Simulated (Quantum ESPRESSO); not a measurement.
## Li2CoCl4: parallel and opposed starts

Does Li2CoCl4 prefer parallel or opposed moments, or none?

Calculated with Quantum ESPRESSO 7.5; PBE with U = 3.5 eV on Co d (ortho-atomic projectors); plane waves with GBRV 1.5 PBE potentials, no spin-orbit coupling.

### Step 1. The starting structure

It takes space group Cmmm (No. 65, orthorhombic). The conventional cell has a = 7.238 Å, b = 9.831 Å, c = 3.589 Å, α = 90.00°, β = 90.00°, γ = 90.00°. Li has 6 Cl at 2.46 to 2.55 Å nearest. Nearest to Co lie 6 Cl at 2.30 to 2.44 Å. Nearest to Cl lie 2 Co at 2.44 Å and 2 Li at 2.46 Å. Nearest to Cl lie 1 Co at 2.30 Å and 4 Li at 2.55 Å. Farther neighbours and most contacts between anions are not listed.

The cell comes from Materials Project 2023-11-01, a database of computed structures, and need not be the stable phase.

### Step 2. Run 1 (ferro +)

The signs are those of the starting moments on the seeded atoms, the atoms that are given a moment.

File pw.in:

```
&CONTROL
  calculation = 'scf'
  prefix = 'pwscf'
  outdir = './tmp'
  pseudo_dir = './pseudo'
  disk_io = 'nowf'
/
&SYSTEM
  ibrav = 0
  celldm(1) = 8
  nat = 7
  ntyp = 3
  ecutwfc = 40
  ecutrho = 280
  nbnd = 38
  occupations = 'smearing'
  smearing = 'fd'
  degauss = 0.00367493
  nspin = 2
  starting_magnetization(1) = 0
  starting_magnetization(2) = 0.1765
  starting_magnetization(3) = 0
/
&ELECTRONS
  conv_thr = 1.4d-08
  electron_maxstep = 150
  mixing_beta = 0.3
/
ATOMIC_SPECIES
Li      6.9400 li_pbe_v1.4.uspp.F.UPF
Co     58.9332 co_pbe_v1.2.uspp.F.UPF
Cl     35.4500 cl_pbe_v1.4.uspp.F.UPF
CELL_PARAMETERS alat
   0.8549172341114   -1.1611346323881    0.0000000000000
   0.8549172341114    1.1611346323881    0.0000000000000
   0.0000000000000    0.0000000000000    0.8478917851250
ATOMIC_POSITIONS crystal
Li      0.5000000000    0.0000000000    0.5000000000
Li      0.0000000000    0.5000000000    0.5000000000
Co      0.0000000000    0.0000000000    0.0000000000
Cl      0.7713001700    0.7713001700    0.5000000000
Cl      0.7664696000    0.2335304000    0.0000000000
Cl      0.2286998300    0.2286998300    0.5000000000
Cl      0.2335304000    0.7664696000    0.0000000000
K_POINTS automatic
6 6 6 0 0 0
HUBBARD {ortho-atomic}
U Co-3d 3.5000
```

Launch:

```
OMP_NUM_THREADS=1 mpirun -n 4 pw.x -nk 4 -in pw.in > pw.out
```

Output:

```text
Program PWSCF v.7.5 starts

     Message from routine setup:
     using ibrav=0 with symmetry is DISCOURAGED, use correct ibrav instead

     K-points division:     npool     =       4
     Subspace diagonalization in iterative solution of the eigenvalue problem:

     G-vector sticks info
     --------------------
     sticks:   dense  smooth     PW     G-vecs:    dense   smooth      PW
     Sum        2833    1627    491                68169    29437    4941

     Using Slab Decomposition

     bravais-lattice index     =            0
     lattice parameter (alat)  =       8.0000  a.u.
     unit-cell volume          =     861.8805 (a.u.)^3
     number of atoms/cell      =            7
     number of atomic types    =            3
     number of electrons       =        51.00
     number of Kohn-Sham states=           38
     kinetic-energy cutoff     =      40.0000  Ry
     charge density cutoff     =     280.0000  Ry
     scf convergence threshold =      1.4E-08
     mixing beta               =       0.3000
     number of iterations used =            8  plain     mixing
     Exchange-correlation=  SLA  PW   PBX  PBC
                           (   1   4   3   4   0   0   0)
     Hubbard projectors: ortho-atomic
     Hubbard parameters of DFT+U (Dudarev formulation) in eV:
     U(Co-3d) =  3.5000

     Internal variables: lda_plus_u =T, lda_plus_u_kind = 0

     Internal variables: orbital_resolved =F, hub_pot_fix =F, apply_U = F

     celldm(1)=   8.000000  celldm(2)=   0.000000  celldm(3)=   0.000000
     celldm(4)=   0.000000  celldm(5)=   0.000000  celldm(6)=   0.000000

     crystal axes: (cart. coord. in units of alat)
               a(1) = (   0.854917  -1.161135   0.000000 )
               a(2) = (   0.854917   1.161135   0.000000 )
               a(3) = (   0.000000   0.000000   0.847892 )

     reciprocal axes: (cart. coord. in units 2 pi/alat)
               b(1) = (  0.584852 -0.430613  0.000000 )
               b(2) = (  0.584852  0.430613 -0.000000 )
               b(3) = ( -0.000000  0.000000  1.179396 )

     PseudoPot. # 1 for Li read from file:
     li_pbe_v1.4.uspp.F.UPF
     Pseudo is Ultrasoft, Zval =  3.0
     Generated by new atomic code, or converted to UPF format
     Using radial grid of  751 points,  5 beta functions with:
                l(1) =   0
                l(2) =   0
                l(3) =   0
                l(4) =   1
                l(5) =   1
     Q(r) pseudized with 10 coefficients,  rinner =    1.150   1.150   1.150

     PseudoPot. # 2 for Co read from file:
     co_pbe_v1.2.uspp.F.UPF
     Pseudo is Ultrasoft + core correction, Zval = 17.0
     Generated by new atomic code, or converted to UPF format
     Using radial grid of  863 points,  6 beta functions with:
                l(1) =   0
                l(2) =   0
                l(3) =   1
                l(4) =   1
                l(5) =   2
                l(6) =   2
     Q(r) pseudized with  8 coefficients,  rinner =    1.200   1.200   1.200
                                                       1.200   1.200

     PseudoPot. # 3 for Cl read from file:
     cl_pbe_v1.4.uspp.F.UPF
     Pseudo is Ultrasoft + core correction, Zval =  7.0
     Generated by new atomic code, or converted to UPF format
     Using radial grid of  909 points,  6 beta functions with:
                l(1) =   0
                l(2) =   0
                l(3) =   1
                l(4) =   1
                l(5) =   2
                l(6) =   2
     Q(r) pseudized with  8 coefficients,  rinner =    1.300   1.300   1.300
                                                       1.300   1.300

     atomic species   valence    mass     pseudopotential
     Li                3.00     6.94000     Li( 1.00)
     Co               17.00    58.93320     Co( 1.00)
     Cl                7.00    35.45000     Cl( 1.00)

     Starting magnetic structure
     atomic species   magnetization
     Li              0.000
     Co              0.176
     Cl              0.000

      8 Sym. Ops., with inversion, found

   Cartesian axes

     site n.     atom                  positions (alat units)
         1        Li     tau(   1) = (   0.4274586  -0.5805673   0.4239459  )
         2        Li     tau(   2) = (   0.4274586   0.5805673   0.4239459  )
         3        Co     tau(   3) = (   0.0000000   0.0000000   0.0000000  )
         4        Cl     tau(   4) = (   1.3187956  -0.0000000   0.4239459  )
         5        Cl     tau(   5) = (   0.8549172  -0.6188142   0.0000000  )
         6        Cl     tau(   6) = (   0.3910389  -0.0000000   0.4239459  )
         7        Cl     tau(   7) = (   0.8549172   0.6188142   0.0000000  )

     number of k points=    52  Fermi-Dirac smearing, width (Ry)=  0.0037
                       cart. coord. in units 2pi/alat
        k(    1) = (   0.0000000   0.0000000   0.0000000), wk =   0.0046296
        k(    2) = (   0.0000000   0.0000000   0.1965660), wk =   0.0092593
        k(    3) = (   0.0000000   0.0000000   0.3931319), wk =   0.0092593
        k(    4) = (   0.0000000   0.0000000  -0.5896979), wk =   0.0046296
        k(    5) = (   0.0974753   0.0717689   0.0000000), wk =   0.0185185
        [... 47 further k-points ...]

     Dense  grid:    68169 G-vectors     FFT dimensions: (  64,  64,  40)

     Smooth grid:    29437 G-vectors     FFT dimensions: (  48,  48,  27)

     Check: negative core charge=   -0.000010
     Generating pointlists ...
     new r_m :   0.2400 (alat units)  1.9196 (a.u.) for type    1
     new r_m :   0.2237 (alat units)  1.7897 (a.u.) for type    2
     new r_m :   0.2237 (alat units)  1.7897 (a.u.) for type    3

     Initial potential from superposition of free atoms

     starting charge      49.0985, renormalised to      51.0000

     negative rho (up, down):  3.092E-02 3.100E-02

     STARTING HUBBARD OCCUPATIONS:

     =================== HUBBARD OCCUPATIONS ===================
     ------------------------ ATOM    3 ------------------------
     Tr[ns(  3)] (up, down, total) =   5.00000  2.00000  7.00000
     Atomic magnetic moment for atom   3 =   3.00000
     [... lines left out ...]
     Number of occupied Hubbard levels =    7.0000

     Atomic wfc used for Hubbard projectors are orthogonalized

     Starting wfcs are   39 randomized atomic wfcs

     Self-consistent Calculation

     iteration #  1     ecut=    40.00 Ry     beta= 0.30
     Davidson diagonalization with overlap
     ethr =  1.00E-02,  avg # of iterations =  5.9

     =================== HUBBARD OCCUPATIONS ===================
     ------------------------ ATOM    3 ------------------------
     Tr[ns(  3)] (up, down, total) =   4.61711  0.54349  5.16060
     Atomic magnetic moment for atom   3 =   4.07361
     [... lines left out ...]
     Number of occupied Hubbard levels =    5.1606

     negative rho (up, down):  3.072E-02 3.064E-02

     total energy              =    -458.36247150 Ry
     estimated scf accuracy    <       7.61203722 Ry

     total magnetization       =     4.15 Bohr mag/cell
     absolute magnetization    =     4.34 Bohr mag/cell

     iteration #  2     ecut=    40.00 Ry     beta= 0.30
     Davidson diagonalization with overlap
     ethr =  1.00E-02,  avg # of iterations =  3.1

     negative rho (up, down):  3.024E-02 3.009E-02

     total energy              =    -459.83212721 Ry
     estimated scf accuracy    <      12.44449372 Ry

     total magnetization       =     0.77 Bohr mag/cell
     absolute magnetization    =     0.79 Bohr mag/cell

     iteration #  3     ecut=    40.00 Ry     beta= 0.30
     Davidson diagonalization with overlap
     ethr =  1.00E-02,  avg # of iterations =  2.0

     negative rho (up, down):  2.987E-02 2.961E-02

     total energy              =    -461.05961050 Ry
     estimated scf accuracy    <       0.13625641 Ry

     total magnetization       =     3.00 Bohr mag/cell
     absolute magnetization    =     3.02 Bohr mag/cell

     [... further iterations left out ...]

     iteration # 19     ecut=    40.00 Ry     beta= 0.30
     Davidson diagonalization with overlap
     ethr =  1.63E-07,  avg # of iterations =  1.8

     negative rho (up, down):  2.891E-02 2.823E-02

     total energy              =    -461.18889491 Ry
     estimated scf accuracy    <       0.00000035 Ry

     total magnetization       =     3.00 Bohr mag/cell
     absolute magnetization    =     3.05 Bohr mag/cell

     iteration # 20     ecut=    40.00 Ry     beta= 0.30
     Davidson diagonalization with overlap
     ethr =  6.87E-10,  avg # of iterations =  5.5

     negative rho (up, down):  2.891E-02 2.823E-02

     total energy              =    -461.18889542 Ry
     estimated scf accuracy    <       0.00000016 Ry

     total magnetization       =     3.00 Bohr mag/cell
     absolute magnetization    =     3.05 Bohr mag/cell

     iteration # 21     ecut=    40.00 Ry     beta= 0.30
     Davidson diagonalization with overlap
     ethr =  3.23E-10,  avg # of iterations =  2.2

     negative rho (up, down):  2.891E-02 2.822E-02

     total energy              =    -461.18889568 Ry
     estimated scf accuracy    <       0.00000004 Ry

     total magnetization       =     3.00 Bohr mag/cell
     absolute magnetization    =     3.05 Bohr mag/cell

     iteration # 22     ecut=    40.00 Ry     beta= 0.30
     Davidson diagonalization with overlap
     ethr =  7.22E-11,  avg # of iterations =  2.2

     negative rho (up, down):  2.891E-02 2.822E-02

     Magnetic moment per site  (integrated on atomic sphere of radius R)
     atom   1 (R=0.240)  charge=  2.2598  magn=  0.0007
     atom   2 (R=0.240)  charge=  2.2598  magn=  0.0007
     atom   3 (R=0.224)  charge= 14.9197  magn=  2.5716
     atom   4 (R=0.224)  charge=  4.9855  magn=  0.0806
     atom   5 (R=0.224)  charge=  4.9998  magn=  0.0456
     atom   6 (R=0.224)  charge=  4.9855  magn=  0.0806
     atom   7 (R=0.224)  charge=  4.9998  magn=  0.0456

     End of self-consistent calculation

     =================== HUBBARD OCCUPATIONS ===================
     ------------------------ ATOM    3 ------------------------
     Tr[ns(  3)] (up, down, total) =   4.97885  2.35032  7.32918
     Atomic magnetic moment for atom   3 =   2.62853
     [... lines left out ...]
     Number of occupied Hubbard levels =    7.3292

     Number of k-points >= 100: set verbosity='high' to print the bands.

     the Fermi energy is     4.8871 ev

!    total energy              =    -461.18889571 Ry
     estimated scf accuracy    <          4.3E-09 Ry
     smearing contrib. (-TS)   =      -0.00000000 Ry
     internal energy E=F+TS    =    -461.18889571 Ry

     The total energy is F=E-TS. E is the sum of the following terms:
     one-electron contribution =    -366.12835235 Ry
     hartree contribution      =     197.64263643 Ry
     xc contribution           =     -77.59645761 Ry
     ewald contribution        =    -215.15337507 Ry
     Hubbard energy            =       0.04665288 Ry

     total magnetization       =     3.00 Bohr mag/cell
     absolute magnetization    =     3.05 Bohr mag/cell

     convergence has been achieved in  22 iterations

=------------------------------------------------------------------------------=
   JOB DONE.
=------------------------------------------------------------------------------=
```

The job ended after 2.6 min (4 MPI ranks of Arm Neoverse V1, shared host; peak memory 0.86 GiB).

Spin moment in the atom's sphere by atom:

```csv
atom,spin moment in the atom's sphere (μB)
Li1,0.00
Li2,0.00
Co3,2.57
Cl4,0.08
Cl5,0.05
Cl6,0.08
Cl7,0.05
```

Numbers from this step:

```yaml
smearing_term_ts: 2.15e-11 eV
magnetization: 3 μB
absolute_magnetization: 3.052 μB
final_state: ferromagnetic
```

[end of part 1 of 3]

[Logs and program files are shortened in this print: banners, set-up blocks, solver, clock and traceback lines can be left out without a mark of their own.]

[Logs are printed without paths, hosts, clocks, repeated set-up lines and the standing remarks that a program may print on its own settings, such as how far it seeks lower states.]

[Hosts, paths, dates, database ids (printed as entryN), source tags and the programs' standing remarks are cut or masked in the printed files.]

[Where a cell is said to come from a database of computed structures, the database is the Materials Project.]
